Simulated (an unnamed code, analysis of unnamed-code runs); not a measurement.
# SrCl2 (Fm-3m): V_Cl, q = +1, part 2 of 2

One charge state (+1) of a vacancy in SrCl2 (Fm-3m), run in a cell of 81 host atoms with 1 Cl taken out.

unnamed code; plane-wave PAW DFT, LDA; relaxation and single points of a defect supercell at fixed charge in a uniform background.

So far: Set-up; Relaxation, LDA.

## (3) Levels and charges at this geometry

Level of this step: plane-wave PAW DFT, LDA; single point of a charged defect supercell on the structure relaxed with LDA (unnamed code).

This run also reports how far each state near the gap is spread.

The input, qp1.point/input.yaml:

```yaml
crystal:
  checkpoint: "../qp1.relax_smeared.run"
  host: checkpoint
total_charge: 1
basis:
  ecutwfc: 420
  xc_grid: 2
hamiltonian:
  xc: lda
kpoints:
  mp_grid: { grid: [1, 1, 1] }
scf:
  occupations: { method: fermi_dirac, width: 0.01 }
  max_iter: 100
output:
  forces: true
  eigenvalues: true
  charged_corrections:
    epsilon: 3.02
    static_epsilon: 7.8
    defect_position: [0.25, 0.583333, 0.583333]
  eigenstates: { localisation: true }
  populations: true
  band_densities: [{ bands: [v1, v1] }, { bands: [c1, c1] }]
  write_density: true
  write_potential: true
  volumetric_format: npy
  elf: true
checkpoint:
  write: "../qp1.point.run"
  compress: false
  write_wavefunctions: false
  write_every: 100000
```

Started as:

```
$ dft run input.yaml --threads 4 --pin off --max-ram 7536MiB --backend cpu --events-out ev --progress --plain --runs-dir out
```

Numbers of over 12 decimals in the logs are rounded to 6 here.

Log:

```text
[...]
crystal.checkpoint: the structure is that of <dir>, a `relax` run, at its step 4: its result, under lda at a charge of 1 e; 80 atoms read, 0 with a starting moment; no density is read with it (checkpoint.read); crystal.structure_sha256 for this input is
[...]
Crystal: 80 atoms, lattice volume = 2124.212 Å³
Basis set: ecut = 420 eV, 41391 PW (Γ), exchange–correlation on 200×200×200 points (8 copies of the dense FFT grid, shifted against one another)
Bands: 400, of which v1, the nominal top of the filled ones, is band 320 counted from 1 (319 counted from 0)
Symmetry: 1 space group operations
[...]
k-points: 1
[...]
SCF iter   1: F=—  HF=-148542.228356 eV  |F-HF|=—  |Δ(HF+E_count)|=         —  Δρ=6.14e-3  dr2=7.41e-1  ethr=1.77e-3  ⟨swp⟩=10.0  Hψ=2088  notcnv=0  defer=62
[...]
SCF iter   8: F=-148541.983766 eV  HF=-148541.983766 eV  |F-HF|=2.24e-9  |Δ(HF+E_count)|=   6.37e-8  Δρ=6.50e-7  dr2=1.47e-8  ethr=1.56e-11  ⟨swp⟩=22.0  Hψ=4319  notcnv=0
SCF 1 converged in 8 iterations: F = -148541.983766 eV  dr2 = 1.47e-8
[...]
SCF converged after 8 iterations
Free energy (F): -148541.983766 eV
[...]
Internal energy: -148541.983766 eV  (E = F + TS)
E sigma→0 (E₀):  -148541.983766 eV
Fermi energy:    5.854049 eV
[...]
--- Forces (eV/Å), atoms counted from 1 ---
  atom   1  Sr    -0.00077581     0.00046889     0.00070636
  atom   2  Cl    -0.00075107     0.00060658     0.00071675
  [... 14 atoms left out ...]
  atom  17  Cl     0.00067435     0.00013563    -0.00272087
  [... 5 atoms left out ...]
  atom  23  Cl    -0.00016097    -0.00190586    -0.00131059
  atom  24  Sr     0.00408519    -0.00473097    -0.00416657
  [... 1 atom left out ...]
  atom  26  Cl     0.00250373    -0.00076039     0.00134803
  [... 14 atoms left out ...]
  atom  41  Cl    -0.00174700     0.00017821    -0.00060900
  atom  42  Sr    -0.00389284     0.00409425    -0.00421751
  [... 1 atom left out ...]
  atom  44  Cl    -0.00037328     0.00209195    -0.00004354
  [... 3 atoms left out ...]
  atom  48  Sr    -0.00406150    -0.00411400     0.00488852
  [... 1 atom left out ...]
  atom  50  Cl    -0.00057730     0.00029075     0.00180549
  atom  51  Sr     0.00406520     0.00365531     0.00420488
  [... 29 atoms left out ...]
  max |Σ_I F_I| component: 1.11e-5 eV/Å
--- Charged-cell corrections in eV (Makov–Payne, q = +1.000 e, ε = 3.020 of the electrons, 7.800 with the ions) ---
[...]
E_corr1          = +0.535659  (monopole, q²α_M/2εL)
  F Makov-Payne    = n/a  (the rows are of the electrons' constant alone; dft place-levels tells what screens the charge)
[...]
--- Band table (eV) ---
[...]
--- Löwdin populations: 80 sites ---
  site symbol       q [e]
     0     Sr      8.3685
     1     Cl      7.6976
  [... 14 atoms left out ...]
    16     Cl      7.7046
  [... 5 atoms left out ...]
    22     Cl      7.7046
    23     Sr      8.3585
  [... 1 atom left out ...]
    25     Cl      7.7046
  [... 14 atoms left out ...]
    40     Cl      7.7046
    41     Sr      8.3585
  [... 1 atom left out ...]
    43     Cl      7.7046
  [... 3 atoms left out ...]
    47     Sr      8.3585
  [... 1 atom left out ...]
    49     Cl      7.7046
    50     Sr      8.3585
  [... 29 atoms left out ...]
  spilling = 0.009313 (of n_electrons = 640.000000)
--- Band densities, each state counted as filled ---
  window                                       electrons  max residual (eV)  cut levels
  bands: [v1, v1]                               2.000000             2.6e-9           1
  bands: [c1, c1]                               2.000000             3.1e-4           0
```

Elapsed: 33 s, on 4 threads of Intel Xeon Platinum 8488C (Sapphire Rapids), shared host; peak memory 2.6 GiB; 2 min of CPU time.

Reading the cycles: dr2 is the Hartree energy of the density residual (eV), the measure of convergence; HF is the Harris–Foulkes estimate of the energy, which meets the free energy F at convergence.

States next to the filling edge at the first k-point, on the run's own zero (eigenstates.tsv). The participation number counts the atoms that a state is spread over, of 80; bands count from 0.

| spin | band | energy (eV) | occupation | participation | largest share on | share |
| --- | --- | --- | --- | --- | --- | --- |
| both | 314 | 3.317 | 2.00 | 31.9 | Cl2 | 0.05 |
| both | 315 | 3.322 | 2.00 | 35.0 | Cl71 | 0.06 |
| both | 316 | 3.322 | 2.00 | 37.3 | Cl59 | 0.06 |
| both | 317 | 3.322 | 2.00 | 36.9 | Cl74 | 0.06 |
| both | 318 | 3.331 | 2.00 | 29.7 | Cl25 | 0.05 |
| both | 319 | 3.331 | 2.00 | 29.7 | Cl25 | 0.05 |
| both | 320 | 8.364 | 0.00 | 31.4 | Cl17 | 0.06 |
| both | 321 | 8.997 | 0.00 | 63.5 | Sr78 | 0.03 |
| both | 322 | 9.003 | 0.00 | 57.6 | Sr45 | 0.05 |
| both | 323 | 9.003 | 0.00 | 57.6 | Sr33 | 0.05 |
| both | 324 | 9.010 | 0.00 | 58.1 | Sr10 | 0.04 |

Under LDA at the zone centre alone, the highest filled state is spread over 30 of 80 atoms, and the lowest empty one, 5.03 eV above it, is spread over 31 of 80 atoms.

Löwdin populations of the atoms near the centre, and their excess over far atoms of the same element, which can also hold differences between inequivalent host sites (the log counts sites from 0):

| atom | distance from the centre (Å) | electrons | excess |
| --- | --- | --- | --- |
| Cl44 | 3.14 | 7.705 | 0.005 |
| Cl17 | 3.14 | 7.705 | 0.005 |
| Cl41 | 3.14 | 7.705 | 0.005 |
| Cl50 | 3.14 | 7.705 | 0.005 |
| Cl26 | 3.14 | 7.705 | 0.005 |
| Cl23 | 3.14 | 7.705 | 0.005 |
| Sr42 | 3.15 | 8.358 | -0.010 |
| Sr51 | 3.15 | 8.358 | -0.010 |

Smooth density of the highest filled band in the ac plane at fractional y = 0.583, through the centre, with atoms of Cl within 0.45 Å of it.

Ten steps, logarithmic in the rise over the least value, from '0' (0.00 × 1e-2 Å⁻³) to '9' (3.22 × 1e-2 Å⁻³), each cell a mean:
```
10000134541110000024689987521000011135532
20000124663553100013689999853100013554664
21000002342565310001368999974200002466433
00000000000244310000024788865200000134420
00000000000011100000000244543100000001110
00000000000000000000000001111000000000000
00000000000000000000000000000000000000000
00000000000000000001233210000000012332100
00000000000000000001246652000000013566420
00000000000000000000024543100000001245420
10000000000000000000002466410000000035653
21000000000000000000001355531000000013554
11000000000000000000000012210000000000122
10000000000000000000000000010000000000001
11100000000000000000000000012100011111000
12210122200000000000001221012100245665420
20000134541110000001111454210000357899864
42000024663553100001245456520000247998997
63100001342565310000135653421000024799998
64100000000244210000002443100000001357888
42100000000001100000000011000000000013455
10000000000000000000000000000000000000011
11000000000000000001121100000000000000000
12210012100000000023556543100000000012101
```
Columns run along a (14.4 Å), rows up along c (14.4 Å). Atoms in or near the plane, at fractional coordinates: Cl at (0.25, 0.25), Cl at (0.25, 0.92), Cl at (0.58, 0.25), Cl at (0.58, 0.58), Cl at (0.58, 0.92), Cl at (0.92, 0.25), Cl at (0.91, 0.58), Cl at (0.91, 0.92).

Smooth density of the lowest empty band in the ac plane at fractional y = 0.583, through the centre, with atoms of Cl within 0.45 Å of it.

Values in units of 1e-2 Å⁻³, 13 rows by 16 columns, each cell a mean:
```
0.0 0.0 0.0 0.1 0.0 0.0 0.0 0.0 0.1 0.1 0.0 0.0 0.0 0.0 0.1 0.0
0.0 0.1 0.1 0.1 0.1 0.0 0.0 0.0 0.0 0.1 0.1 0.0 0.0 0.0 0.1 0.1
0.1 0.2 0.3 0.2 0.0 0.0 0.1 0.1 0.0 0.0 0.0 0.0 0.1 0.1 0.1 0.0
0.1 0.7 1.1 1.1 0.7 0.1 0.0 0.1 0.1 0.0 0.0 0.0 0.0 0.1 0.1 0.0
0.1 1.0 2.2 2.4 2.3 1.3 0.2 0.0 0.0 0.0 0.0 0.0 0.0 0.0 0.1 0.0
0.1 0.5 1.6 2.6 2.8 2.1 0.8 0.1 0.1 0.1 0.0 0.1 0.1 0.0 0.1 0.1
0.0 0.1 0.5 1.3 2.3 2.0 0.9 0.3 0.1 0.0 0.0 0.0 0.1 0.1 0.0 0.0
0.0 0.1 0.1 0.3 0.7 1.0 0.6 0.2 0.1 0.1 0.0 0.1 0.1 0.1 0.1 0.0
0.1 0.0 0.0 0.0 0.0 0.0 0.0 0.0 0.0 0.0 0.0 0.0 0.1 0.0 0.0 0.1
0.1 0.1 0.0 0.1 0.1 0.0 0.0 0.0 0.1 0.1 0.0 0.1 0.1 0.0 0.1 0.1
0.0 0.1 0.1 0.0 0.0 0.0 0.1 0.1 0.0 0.0 0.0 0.0 0.1 0.1 0.0 0.0
0.1 0.1 0.1 0.1 0.1 0.0 0.0 0.1 0.1 0.0 0.0 0.1 0.1 0.1 0.1 0.1
0.0 0.0 0.0 0.0 0.1 0.0 0.0 0.0 0.0 0.0 0.0 0.0 0.1 0.0 0.0 0.0
```
Columns run along a (14.4 Å), rows up along c (14.4 Å). Atoms in or near the plane, at fractional coordinates: Cl at (0.25, 0.25), Cl at (0.25, 0.92), Cl at (0.58, 0.25), Cl at (0.58, 0.58), Cl at (0.58, 0.92), Cl at (0.92, 0.25), Cl at (0.91, 0.58), Cl at (0.91, 0.92).

Valence density in the ac plane at fractional y = 0.583, through the centre, with atoms of Cl within 0.45 Å of it. It is the smooth field of the valence electrons, not physical close to the nuclei.

Values in e/Å³, 13 rows by 16 columns, each cell a mean:
```
0.1 0.1 0.3 1.2 0.9 0.2 0.1 0.1 1.0 1.1 0.4 0.1 0.1 0.6 1.2 0.6
0.2 0.0 0.1 0.7 1.2 0.4 0.0 0.0 0.4 1.1 0.8 0.1 0.0 0.2 1.0 1.2
0.1 0.0 0.0 0.0 0.2 0.1 0.0 0.0 0.0 0.1 0.2 0.1 0.0 0.0 0.1 0.2
0.3 0.1 0.0 0.0 0.0 0.3 0.2 0.0 0.1 0.1 0.3 0.3 0.0 0.1 0.1 0.2
0.2 0.1 0.0 0.0 0.0 0.1 0.2 0.1 0.7 0.8 0.2 0.3 0.1 0.5 1.0 0.3
0.1 0.0 0.0 0.0 0.0 0.0 0.0 0.1 0.7 1.2 0.9 0.1 0.0 0.4 1.1 1.2
0.1 0.0 0.0 0.0 0.0 0.0 0.0 0.0 0.1 0.3 0.4 0.1 0.0 0.0 0.2 0.4
0.2 0.0 0.0 0.0 0.0 0.1 0.1 0.0 0.0 0.0 0.2 0.1 0.0 0.0 0.0 0.1
0.4 0.2 0.2 0.4 0.2 0.3 0.3 0.1 0.4 0.3 0.2 0.4 0.1 0.3 0.4 0.2
0.1 0.1 0.2 1.3 1.1 0.3 0.1 0.1 1.0 1.2 0.6 0.1 0.1 0.5 1.3 1.0
0.2 0.0 0.0 0.4 1.0 0.4 0.0 0.0 0.2 0.9 0.7 0.1 0.0 0.1 0.6 0.9
0.1 0.0 0.0 0.0 0.1 0.1 0.0 0.0 0.0 0.1 0.1 0.1 0.0 0.0 0.0 0.1
0.5 0.2 0.1 0.2 0.1 0.4 0.3 0.1 0.1 0.1 0.3 0.4 0.1 0.1 0.1 0.2
```
Columns run along a (14.4 Å), rows up along c (14.4 Å). Atoms in or near the plane, at fractional coordinates: Cl at (0.25, 0.25), Cl at (0.25, 0.92), Cl at (0.58, 0.25), Cl at (0.58, 0.58), Cl at (0.58, 0.92), Cl at (0.92, 0.25), Cl at (0.91, 0.58), Cl at (0.91, 0.92).

From the caveats of place-levels on the LDA run of this state at the zone centre alone, each cut to its opening words:

- charge +1: it parts from the run at its places by a charge that spreads by about 2.8 Å along one vector (2 Å or more is wide), by its potential at epsilon 3.02, taken for [...]
- charge +1: its only k-point is the zone centre, where a defect's energies can be off by tenths of an eV or more
- charge +1: its displacements don't fall off away from the defect: farther atoms stand 0.013 Å off the host's places

## (4) What came out

- charge: +1
- total moment: none, the run has no spin polarisation
- energy gained in the first finished relaxation of this state as set up: 1.10 eV, from the randomly displaced start
- largest displacement from the ideal sites: 0.26 Å
- atoms nearest to the centre: Cl 3.14, Cl 3.14, Cl 3.14, Cl 3.14, Cl 3.14, Cl 3.14, Sr 3.15, Sr 3.15, Sr 3.15, Sr 3.16 Å
- highest filled state at the first k-point: spread over 30 of 80 atoms
- lowest empty state at the first k-point: 5.03 eV above it, spread over 31 of 80 atoms

At charge +1 the cell relaxes by 1.10 eV from its start (a figure that depends in part on that start) in its first finished relaxation; after the last one (LDA) atoms stand up to 0.26 Å from the ideal sites; at the first k-point the highest filled state is spread over 30 of 80 atoms and the lowest empty one lies 5.03 eV above it. place-levels (LDA) holds charge +1 at 0 μB, and puts (+1/0) at 4.29 eV above the valence top, with a gap of 5.10 eV. The energy fell by 1.101 eV from the randomly displaced start; against the sites as typed, Cl17 ends farthest off, by 0.26 Å, once the mean shift is taken out. Against a neutral run at the same places, place-levels reads the difference in charge as wide (2.84 Å where it is widest against the cell, wide from 2.04 Å); the carrier so read can be that of either run. Limits: LDA makes the gap too small and tends to spread out bound carriers.

[Logs are printed without paths, hosts, clocks, repeated set-up lines and the standing remarks that a program may print on its own settings, such as how far it seeks lower states.]

[Hosts, paths, dates, database ids (printed as entryN), source tags and the programs' standing remarks are cut or masked in the printed files.]

[A defect's name tells the site on which it was built; relaxed atoms can leave that site.]

[For some hosts the program warned that the k-mesh of the response run may be too coarse for force constants and the static dielectric constant; such warnings are not shown here.]
